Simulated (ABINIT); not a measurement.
A series of runs on SnO2 (Cassiterite).

```
Sn O
1.0
     4.73800    0.00000    0.00000
     0.00000    4.73800    0.00000
     0.00000    0.00000    3.18650
Sn O
2 4
Cartesian
  0.0000 0.0000 0.0000
  2.3690 2.3690 1.5933
  1.4550 1.4550 0.0000
  0.9140 3.8240 1.5933
  3.2830 3.2830 0.0000
  3.8240 0.9140 1.5933
```

The cell and positions come from the Crystallography Open Database and are kept as given unless a step says otherwise.

One G0W0 run on LDA (2×2×4 mesh, 145 bands, screening to 106.1 eV, Godby-Needs plasmon pole) corrected all points of the mesh. The rows give the lowest empty level at some of them and its correction, each set counted from its own valence top. Program: ABINIT 10.8.3.

```
              k point  LDA level (eV)  correction (eV)
                    Γ           1.138            1.758
(0.500, 0.500, 0.500)           4.702            2.230
(0.500, 0.000, 0.250)           5.393            2.315
(0.500, 0.000, 0.500)            6.26            2.540
```

Q: Fit the values against the LDA level by a straight line and predict the withheld point, (0.500, 0.000, 0.000) (LDA level = 4.272). How good is the prediction?

Least squares: the means are x = 4.373 and y = 2.211 eV; Σ(x − x̄)(y − ȳ) = 2.197 and Σ(x − x̄)² = 15.18, so the slope is 0.1447.

correction: 1.578 +0.1447 x eV, with an r.m.s. residual of 0.039 eV. It predicts 2.196 eV; the run gave 2.073 eV, a miss of −0.123 eV, 16 % of the range of the series. The form holds roughly.

A rigid shift has slope zero. Here the lowest empty band is stretched by 14.5 %, and over these points the correction spans 0.78 eV. The scatter about the line shows that the correction follows the character of each state, not its energy alone.

Limits: not at the basis limit; no spin-orbit coupling; coarse k mesh.

Measured cost of this study's runs, whether or not they are used above (ABINIT, LDA, SnO2, 6 atoms, cutoff 42 Ha), all on 4 MPI ranks of Arm Neoverse V1, shared host:

| run | k-mesh | bands | screening cutoff | frequencies | wall time |
| --- | --- | --- | --- | --- | --- |
| SCF | 4×4×6 | – | – | – | 72 s |
| states at fixed density | 2×2×4 | 159 | – | – | 1.7 min |
| screening | 2×2×4 | 145 | 3.9 Ha | plasmon pole | 87 s |
| G0W0 self-energy | 2×2×4 | 145 | 3.9 Ha | plasmon pole | 2.1 min |

Each time is that of one step. Some steps read the files of earlier runs, which need not all be listed here.

[Paths, hosts, dates, memory and timing lines, banners, echoed tables and standing remarks are left out of the program output.]

[Logs are printed without paths, hosts, clocks, repeated set-up lines and the standing remarks that a program may print on its own settings, such as how far it seeks lower states.]

[Runs of the session that timed out or met a known fault of the program may be left out.]

[Hosts, paths, dates, database ids (printed as entryN), source tags and the programs' standing remarks are cut or masked in the printed files.]

[G0W0 gaps are taken among the corrected bands and points alone; a level outside them can change the order at an edge.]

[Where the unnamed code stands beside ABINIT at settings called matched, ABINIT's density can come from a denser mesh and the files from another edition; pairs whose starting gaps differed by over 0.03 eV were left out, so agreement reads better than it is.]
